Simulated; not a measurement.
# Cu2O (Cuprite): what the settings do to the optical spectrum

Aim: to see which settings the spectrum of Cu2O (Cuprite) depends on, and what each costs. The cell comes from an older database entry, whose edges can differ from later determinations, mostly by under a per cent.

Program: an electronic-structure code. Level of theory: DFT, PBE, plane-wave PAW, default files, scalar-relativistic, independent-particle optical response without local fields. Results are calculated unless marked as measured.

The database entry behind the starting cell differs from later determinations by our own check (0.1 to 0.3 % short, probably kX units), so it need not match the best structure at ambient conditions.

## Step 1: Set-up

Symmetry: Pn-3m, No. 224, cubic system. Conventional cell: a = 4.260 Å, b = 4.260 Å, c = 4.260 Å, α = 90.00°, β = 90.00°, γ = 90.00°. Cu has 2 O at 1.84 Å nearest. O has 4 Cu at 1.84 Å nearest. Farther neighbours and most contacts between anions are not listed.

## Step 2: Spectrum

With the density converged, the vertical transitions are summed over the zone.

The input, input.yaml:

```yaml
crystal:
  lattice:
    - [4.26, 0.0, 0.0]
    - [0.0, 4.26, 0.0]
    - [0.0, 0.0, 4.26]
  atoms:
    - { symbol: Cu, position: [0.75, 0.25, 0.75] }
    - { symbol: Cu, position: [0.75, 0.75, 0.25] }
    - { symbol: Cu, position: [0.25, 0.75, 0.75] }
    - { symbol: Cu, position: [0.25, 0.25, 0.25] }
    - { symbol: O, position: [0.5, 0.5, 0.5] }
    - { symbol: O, position: [0.0, 0.0, 0.0] }
kpoints:
  mp_grid: { grid: [5, 5, 5] }
scf:
  occupations: { method: fixed }
hamiltonian:
  xc: pbe
  pseudopotentials: { kind: paw }
output:
  optics:
    e_range: [0, 20]
    de: 0.05
    sigma: 0.1
    nscf_kmesh: { grid: [6, 6, 6] }
    bands: { spectra_wanted_up_to: 20 }
```

The run is started by

```
> dft run input.yaml --threads 4 --pin off --max-ram 8192MiB --backend cpu --events-out ev --progress --plain --runs-dir out
```

Numbers of over 12 decimals in the logs are rounded to 6 here.

Output:

```text
[...]
Crystal: 6 atoms, lattice volume = 77.309 Å³
Basis set: ecut = 420 eV, 1503 PW (Γ)
Bands: 53, of which v1, the nominal top of the filled ones, is band 44 counted from 1 (43 counted from 0)
[...]
Space group: Pn-3m (ITA 224), of the structure as read, at distance tolerance 4.3e-5 Å
k-points: 10 of 125
[...]
preconditioner: auto → Resta (q_TF=auto, 2.788 Å⁻¹)  ε∞=10.9  [insulator: Δε(μ)=0.536 eV  Ē_g=10.020 eV  n_scr=26 (ndim 8)  ℏωp=31.6 eV  f_vac=0.023  ε∞_Penn≈10.9]
[...]
SCF 1 converged in 11 iterations: F = -27632.968124 eV  dr2 = 2.85e-12
[...]
SCF converged after 11 iterations
Free energy (F): -27632.968124 eV
[...]
Fermi energy:    11.000244 eV
[...]
(head of the table of spectra)
# eps_inf(xx yy zz) = 9.567170 9.567170 9.567170
# eps_inf_bands = all
# eps_inf_summed_bands(xx yy zz) = 9.419686 9.419686 9.419686
# eps_inf_completed(xx yy zz) = 9.567170 9.567170 9.567170
# k_sum = mesh_cells
# eps2_relative_error = 0.0007
# eps_inf_relative_error = 0.0037
# f_sum_n_eff(xx yy zz) = 26.477251 26.477251 26.477251 of n_electrons = 88.000000
# f_sum_n_eff_momentum_only(xx yy zz) = 18.478684 18.478684 18.478684
# n_bands = 87
# n_bands_set_by = photon_energy
# valid_up_to_ev = 32.464109
# evaluated_top_ev = 147.700000
# all_electron_strengths = true
# band_completion = completed
# lanczos_steps = 8
# wanted_up_to_ev = 20.000000
# change_inside_cells = 0.0004 (estimated)
```

Elapsed: 49 s, on 4 threads of Arm Neoverse N1, shared host; peak memory 1.1 GiB; 3.1 min of CPU time.

Read-outs, printed or worked out from the files:

```
electronic dielectric constant ε∞, mean over x, y and z (by symmetry where fewer were run)                                                          : 9.567
absorption onset, first axis (α over 10⁴ cm⁻¹, or the direct gap if that lies higher)                                                               : 1.192 eV
main peak of Im epsilon, first axis                                                                                                                 : 3.012 eV
photocurrent from vertical transitions in a film 500 nm thick on a perfect mirror (two passes), AM1.5G, no front reflection, all carriers collected : 41.20 mA/cm²
least direct gap on the mesh                                                                                                                        : 0.5340 eV
bands summed                                                                                                                                        : 87
spectra valid up to                                                                                                                                 : 32.46 eV
program's estimate of the k-sum error in Im epsilon                                                                                                 : 0.07 %
electrons in the f-sum                                                                                                                              : 26.48
```

The Im ε, any direction has structure finer than the step of the table below, so its rows give means over 0.5 eV, whole bins alone (the curve runs from 0 to 20 eV). Peaks (eV: height): 3.00: 16.0, 3.90: 14.1.

The Im ε, any direction by photon energy; means over each step:

photon energy (eV), Im ε, any direction and a bar:
```
      0.5        0.0 
      1.0        0.2 
      1.5        2.8 ######
      2.0        3.7 ########
      2.5        7.0 ###############
      3.0       14.2 ##############################
      3.5       11.3 ########################
      4.0       12.3 ##########################
      4.5        6.9 ###############
      5.0        4.2 #########
      5.5        4.4 #########
      6.0        3.1 #######
      6.5        2.7 ######
      7.0        2.6 ######
      7.5        3.5 #######
      8.0        3.6 ########
      8.5        2.5 #####
      9.0        2.2 #####
      9.5        2.2 #####
     10.0        2.1 ####
     10.5        2.0 ####
     11.0        2.0 ####
     11.5        1.8 ####
     12.0        1.6 ###
     12.5        1.6 ###
     13.0        1.4 ###
     13.5        1.2 ##
     14.0        1.2 ###
     14.5        1.2 ##
     15.0        1.1 ##
     15.5        1.2 ##
     16.0        1.0 ##
     16.5        1.0 ##
     17.0        1.0 ##
     17.5        1.1 ##
     18.0        1.2 ##
     18.5        1.1 ##
     19.0        0.9 ##
     19.5        0.8 ##
```

## Step 3: Functional r2SCAN

Against step 2, at the same geometry, the functional and the cutoff change.

One rung up from the GGA: a meta-GGA.

This step: DFT, r2SCAN, plane-wave PAW, default files, scalar-relativistic, independent-particle optical response without local fields.

Edit input.yaml of step 2 so:

```diff
@@ -17,3 +17,3 @@
 hamiltonian:
-  xc: pbe
+  xc: r2scan
   pseudopotentials: { kind: paw }
```

Total energies of two functionals don't compare. The cutoff isn't typed and follows the default for these files.

Output:

```text
[...]
Crystal: 6 atoms, lattice volume = 77.309 Å³
Basis set: ecut = 500 eV, 1935 PW (Γ), exchange–correlation on 128×128×128 points (64 copies of the dense FFT grid, shifted against one another)
Bands: 53, of which v1, the nominal top of the filled ones, is band 44 counted from 1 (43 counted from 0)
[...]
k-points: 10 of 125
[...]
SCF 1 converged in 11 iterations: F = -27659.836132 eV  dr2 = 1.87e-12
[...]
SCF converged after 11 iterations
Free energy (F): -27659.836132 eV
[...]
Fermi energy:    10.803985 eV
[...]
(head of the table of spectra)
# eps_inf(xx yy zz) = 8.327603 8.327603 8.327603
# eps_inf_bands = all
# eps_inf_summed_bands(xx yy zz) = 8.181941 8.181941 8.181941
# eps_inf_completed(xx yy zz) = 8.327603 8.327603 8.327603
# k_sum = mesh_cells
# eps2_relative_error = 0.0007
# eps_inf_relative_error = 0.0037
# f_sum_n_eff(xx yy zz) = 27.201045 27.201045 27.201045 of n_electrons = 88.000000
# f_sum_n_eff_momentum_only(xx yy zz) = 17.615493 17.615493 17.615493
# n_bands = 87
# n_bands_set_by = photon_energy
# valid_up_to_ev = 33.546699
# evaluated_top_ev = 152.650000
# all_electron_strengths = true
# band_completion = completed
# lanczos_steps = 8
# wanted_up_to_ev = 20.000000
# change_inside_cells = 0.0003 (estimated)
```

The job ended after 67 s (4 threads; peak memory 1.3 GiB; 4.4 min of CPU time).

This step gave:

* electronic dielectric constant ε∞, mean over x, y and z (by symmetry where fewer were run): 8.328
* absorption onset, first axis (α over 10⁴ cm⁻¹, or the direct gap if that lies higher): 1.457 eV
* main peak of Im epsilon, first axis: 3.271 eV
* photocurrent from vertical transitions in a film 500 nm thick on a perfect mirror (two passes), AM1.5G, no front reflection, all carriers collected: 31.49 mA/cm²
* least direct gap on the mesh: 0.7710 eV
* spectra valid up to: 33.55 eV
* electrons in the f-sum: 27.20

The Im ε has structure finer than the step of the table below, so its rows give means over 0.5 eV, whole bins alone (the curve runs from 0 to 20 eV). Peaks (eV: height): base run 3.00: 16.0, 3.90: 14.1; functional r2SCAN 3.25: 13.7, 4.20: 13.0.

The runs together. The Im ε by photon energy; means over each step:

```csv
photon energy (eV),base run,functional r2SCAN
0.5,5.2e-5,0
1.0,0.160,0.00218
1.5,2.77,1.02
2.0,3.66,2.96
2.5,7.01,4.19
3.0,14.2,9.20
3.5,11.3,11.8
4.0,12.3,11.4
4.5,6.86,9.54
5.0,4.21,5.28
5.5,4.38,3.92
6.0,3.13,3.38
6.5,2.70,2.66
7.0,2.65,2.40
7.5,3.49,2.44
8.0,3.56,3.32
8.5,2.48,3.28
9.0,2.19,2.30
9.5,2.16,2.05
10.0,2.06,1.99
10.5,1.99,1.95
11.0,1.98,1.78
11.5,1.75,1.88
12.0,1.60,1.64
12.5,1.57,1.49
13.0,1.39,1.47
13.5,1.15,1.32
14.0,1.21,1.09
14.5,1.17,1.14
15.0,1.15,1.12
15.5,1.16,1.08
16.0,1.03,1.12
16.5,1.04,1.00
17.0,0.972,0.992
17.5,1.09,0.973
18.0,1.16,0.927
18.5,1.06,1.12
19.0,0.907,1.07
19.5,0.824,0.945
```

ε∞ goes from 9.57 to 8.33, the least direct gap goes from 0.534 to 0.771 eV, the onset goes from 1.19 to 1.46 eV and the main peak goes from 3.01 to 3.27 eV, at 1.4 times the base run's time.

## Step 4: Functional LDA

Another local or semilocal functional on the same cell shows how much of the result is the choice of functional.

This step: DFT, LDA, plane-wave PAW, default files, scalar-relativistic, independent-particle optical response without local fields.

Edit input.yaml of step 3 so:

```diff
@@ -17,3 +17,3 @@
 hamiltonian:
-  xc: r2scan
+  xc: lda
   pseudopotentials: { kind: paw }
```

Output:

```text
[...]
Crystal: 6 atoms, lattice volume = 77.309 Å³
Basis set: ecut = 420 eV, 1503 PW (Γ)
Bands: 53, of which v1, the nominal top of the filled ones, is band 44 counted from 1 (43 counted from 0)
[...]
k-points: 10 of 125
[...]
SCF 1 converged in 12 iterations: F = -27330.469500 eV  dr2 = 1.09e-12
[...]
SCF converged after 12 iterations
Free energy (F): -27330.469500 eV
[...]
Fermi energy:    10.536594 eV
[...]
(head of the table of spectra)
# eps_inf(xx yy zz) = 9.597613 9.597613 9.597613
# eps_inf_bands = all
# eps_inf_summed_bands(xx yy zz) = 9.449494 9.449494 9.449494
# eps_inf_completed(xx yy zz) = 9.597613 9.597613 9.597613
# k_sum = mesh_cells
# eps2_relative_error = 0.0006
# eps_inf_relative_error = 0.0037
# f_sum_n_eff(xx yy zz) = 26.525948 26.525948 26.525948 of n_electrons = 88.000000
# f_sum_n_eff_momentum_only(xx yy zz) = 18.583601 18.583601 18.583601
# n_bands = 87
# n_bands_set_by = photon_energy
# valid_up_to_ev = 32.409892
# evaluated_top_ev = 146.750000
# all_electron_strengths = true
# band_completion = completed
# lanczos_steps = 8
# wanted_up_to_ev = 20.000000
# change_inside_cells = 0.0004 (estimated)
```

It took 49 s on 4 threads; peak memory 1.1 GiB; 3.1 min of CPU time.

Read-outs, printed or worked out from the files:

```
electronic dielectric constant ε∞, mean over x, y and z (by symmetry where fewer were run)                                                          : 9.598
absorption onset, first axis (α over 10⁴ cm⁻¹, or the direct gap if that lies higher)                                                               : 1.184 eV
main peak of Im epsilon, first axis                                                                                                                 : 3.022 eV
photocurrent from vertical transitions in a film 500 nm thick on a perfect mirror (two passes), AM1.5G, no front reflection, all carriers collected : 41.47 mA/cm²
least direct gap on the mesh                                                                                                                        : 0.5375 eV
spectra valid up to                                                                                                                                 : 32.41 eV
program's estimate of the k-sum error in Im epsilon                                                                                                 : 0.06 %
electrons in the f-sum                                                                                                                              : 26.53
```

The Im ε has structure finer than the step of the table below, so its rows give means over 0.5 eV, whole bins alone (the curve runs from 0 to 20 eV). Peaks (eV: height): base run 3.00: 16.0, 3.90: 14.1; functional LDA 3.00: 16.2, 3.90: 14.0.

The runs together. The Im ε by photon energy; means over each step:

| photon energy (eV) | base run | functional LDA |
| --- | --- | --- |
| 0.5 | 5.2e-5 | 2.8e-5 |
| 1.0 | 0.160 | 0.178 |
| 1.5 | 2.77 | 2.80 |
| 2.0 | 3.66 | 3.63 |
| 2.5 | 7.01 | 6.92 |
| 3.0 | 14.2 | 14.4 |
| 3.5 | 11.3 | 11.3 |
| 4.0 | 12.3 | 12.2 |
| 4.5 | 6.86 | 6.93 |
| 5.0 | 4.21 | 4.18 |
| 5.5 | 4.38 | 4.42 |
| 6.0 | 3.13 | 3.22 |
| 6.5 | 2.70 | 2.76 |
| 7.0 | 2.65 | 2.69 |
| 7.5 | 3.49 | 3.52 |
| 8.0 | 3.56 | 3.59 |
| 8.5 | 2.48 | 2.50 |
| 9.0 | 2.19 | 2.19 |
| 9.5 | 2.16 | 2.17 |
| 10.0 | 2.06 | 2.06 |
| 10.5 | 1.99 | 2.06 |
| 11.0 | 1.98 | 2.00 |
| 11.5 | 1.75 | 1.78 |
| 12.0 | 1.60 | 1.65 |
| 12.5 | 1.57 | 1.60 |
| 13.0 | 1.39 | 1.41 |
| 13.5 | 1.15 | 1.19 |
| 14.0 | 1.21 | 1.23 |
| 14.5 | 1.17 | 1.18 |
| 15.0 | 1.15 | 1.16 |
| 15.5 | 1.16 | 1.14 |
| 16.0 | 1.03 | 1.03 |
| 16.5 | 1.04 | 1.03 |
| 17.0 | 0.972 | 0.986 |
| 17.5 | 1.09 | 1.11 |
| 18.0 | 1.16 | 1.15 |
| 18.5 | 1.06 | 1.07 |
| 19.0 | 0.907 | 0.898 |
| 19.5 | 0.824 | 0.815 |

ε∞ goes from 9.57 to 9.60, the least direct gap goes from 0.534 to 0.538 eV, the onset goes from 1.19 to 1.18 eV and the main peak goes from 3.01 to 3.02 eV, at about the same cost.

## Step 5: Functional PBEsol

The cell stays as it is, so only the potential changes with the functional.

This step: DFT, PBEsol, plane-wave PAW, default files, scalar-relativistic, independent-particle optical response without local fields.

Edit input.yaml of step 4 so:

```diff
@@ -17,3 +17,3 @@
 hamiltonian:
-  xc: lda
+  xc: pbesol
   pseudopotentials: { kind: paw }
```

Output:

```text
[...]
Crystal: 6 atoms, lattice volume = 77.309 Å³
Basis set: ecut = 420 eV, 1503 PW (Γ)
Bands: 53, of which v1, the nominal top of the filled ones, is band 44 counted from 1 (43 counted from 0)
[...]
k-points: 10 of 125
[...]
SCF 1 converged in 11 iterations: F = -27473.921035 eV  dr2 = 8.93e-12
[...]
SCF converged after 11 iterations
Free energy (F): -27473.921035 eV
[...]
Fermi energy:    10.829284 eV
[...]
(head of the table of spectra)
# eps_inf(xx yy zz) = 9.868629 9.868629 9.868629
# eps_inf_bands = all
# eps_inf_summed_bands(xx yy zz) = 9.721119 9.721119 9.721119
# eps_inf_completed(xx yy zz) = 9.868629 9.868629 9.868629
# k_sum = mesh_cells
# eps2_relative_error = 0.0006
# eps_inf_relative_error = 0.0037
# f_sum_n_eff(xx yy zz) = 26.552990 26.552990 26.552990 of n_electrons = 88.000000
# f_sum_n_eff_momentum_only(xx yy zz) = 18.566695 18.566695 18.566695
# n_bands = 87
# n_bands_set_by = photon_energy
# valid_up_to_ev = 32.389369
# evaluated_top_ev = 147.300000
# all_electron_strengths = true
# band_completion = completed
# lanczos_steps = 8
# wanted_up_to_ev = 20.000000
# change_inside_cells = 0.0004 (estimated)
```

The job ended after 49 s (4 threads; peak memory 1.1 GiB).

This step gave:

- electronic dielectric constant ε∞, mean over x, y and z (by symmetry where fewer were run): 9.869
- absorption onset, first axis (α over 10⁴ cm⁻¹, or the direct gap if that lies higher): 1.125 eV
- main peak of Im epsilon, first axis: 2.977 eV
- photocurrent from vertical transitions in a film 500 nm thick on a perfect mirror (two passes), AM1.5G, no front reflection, all carriers collected: 43.79 mA/cm²
- least direct gap on the mesh: 0.4982 eV
- spectra valid up to: 32.39 eV
- electrons in the f-sum: 26.55

The Im ε has structure finer than the step of the table below, so its rows give means over 1 eV, whole bins alone (the curve runs from 0 to 20 eV). Peaks (eV: height): base run 3.0: 16.0, 3.9: 14.1; functional PBEsol 3.0: 16.3, 3.9: 14.1.

The runs together. Im ε against photon energy; means over each step:

```csv
photon energy (eV),base run,functional PBEsol
1,0.660,0.900
2,4.01,4.28
3,12.0,12.4
4,11.1,11.0
5,4.61,4.54
6,3.36,3.39
7,2.82,2.85
8,3.34,3.35
9,2.20,2.21
10,2.04,2.06
11,2.01,2.03
12,1.62,1.64
13,1.36,1.36
14,1.20,1.23
15,1.16,1.19
16,1.05,1.06
17,0.999,1.02
18,1.14,1.14
19,0.924,0.914
```

ε∞ goes from 9.57 to 9.87, the least direct gap goes from 0.534 to 0.498 eV, the onset goes from 1.19 to 1.13 eV and the main peak goes from 3.01 to 2.98 eV, at about the same cost.

## Step 6: Static response with local fields, r2SCAN

A static field by perturbation theory: the induced potential is included, and the Born charges come with it.

This step: DFT, r2SCAN, plane-wave PAW, default files, scalar-relativistic, static field response by perturbation theory with local fields.

Edit input.yaml of step 5 so:

```diff
@@ -17,10 +17,4 @@
 hamiltonian:
-  xc: pbesol
+  xc: r2scan
   pseudopotentials: { kind: paw }
-output:
-  optics:
-    e_range: [0, 20]
-    de: 0.05
-    sigma: 0.1
-    nscf_kmesh: { grid: [6, 6, 6] }
-    bands: { spectra_wanted_up_to: 20 }
+dielectric: {}
```

Output:

```text
[...]
Crystal: 6 atoms, lattice volume = 77.309 Å³
Basis set: ecut = 500 eV, 1935 PW (Γ), exchange–correlation on 128×128×128 points (64 copies of the dense FFT grid, shifted against one another)
Bands: 53, of which v1, the nominal top of the filled ones, is band 44 counted from 1 (43 counted from 0)
[...]
k-points: 18 of 125 (irreducible under 8 space group operations, time reversal used)
[...]
SCF 1 converged in 10 iterations: F = -27659.836132 eV  dr2 = 2.70e-11
[...]
DFPT response loops at Γ: preconditioner auto → Resta (q_TF=auto, 2.788 Å⁻¹)  ε∞=8.8 (no band partly filled); β = 1.00, the filter's whole step (`scf.mixing.beta` (0.50) is not read by the response loops at its default; to damp them type it under 1.00, their step now; it binds the ground state too); Broyden in place of MSR1
[...]
Bands: 45, of which v1, the nominal top of the filled ones, is band 44 counted from 1 (43 counted from 0)
k-points: 20
[...]
SCF 1 converged in 6 iterations: F = -27659.758933 eV  dr2 = 4.88e-9
[...]
SCF converged after 10 iterations
Free energy (F): -27659.836132 eV
[...]
Fermi energy:    10.803985 eV
[...]
ε∞ (high-frequency dielectric tensor):
[...]
solved inside a basis spanned on kpoints, on 8×8×8 k-points transformed towards the longest dipole: ε∞ is read to err by 3.9e-2, Z* by 2.1e-2 e (field_mesh: kpoints solves on kpoints); Z* is corrected for what the basis lacks
```

Elapsed: 78 s, on 4 threads; peak memory 1 GiB; 4.9 min of CPU time.

This step gave:

| Property | Result |
| --- | --- |
| electronic dielectric constant ε∞, mean over x, y and z (by symmetry where fewer were run) | 8.216 |

ε∞ with local fields:

```
8.22 0.00 0.00
0.00 8.22 0.00
0.00 0.00 8.22
```

Diagonal elements. Born, by row:

| atom | Z*xx (e) | Z*yy (e) | Z*zz (e) |
| --- | --- | --- | --- |
| Cu1 | 0.83 | 0.83 | 0.83 |
| Cu2 | 0.83 | 0.83 | 0.83 |
| Cu3 | 0.83 | 0.83 | 0.83 |
| Cu4 | 0.83 | 0.83 | 0.83 |
| O5 | -1.66 | -1.66 | -1.66 |
| O6 | -1.66 | -1.66 | -1.66 |

The ε∞ with local fields is isotropic, 8.22.

(Part 1 of 2 ends here.)

[Logs are printed without paths, hosts, clocks, repeated set-up lines and the standing remarks that a program may print on its own settings, such as how far it seeks lower states.]

[Hosts, paths, dates, database ids (printed as entryN), source tags and the programs' standing remarks are cut or masked in the printed files.]
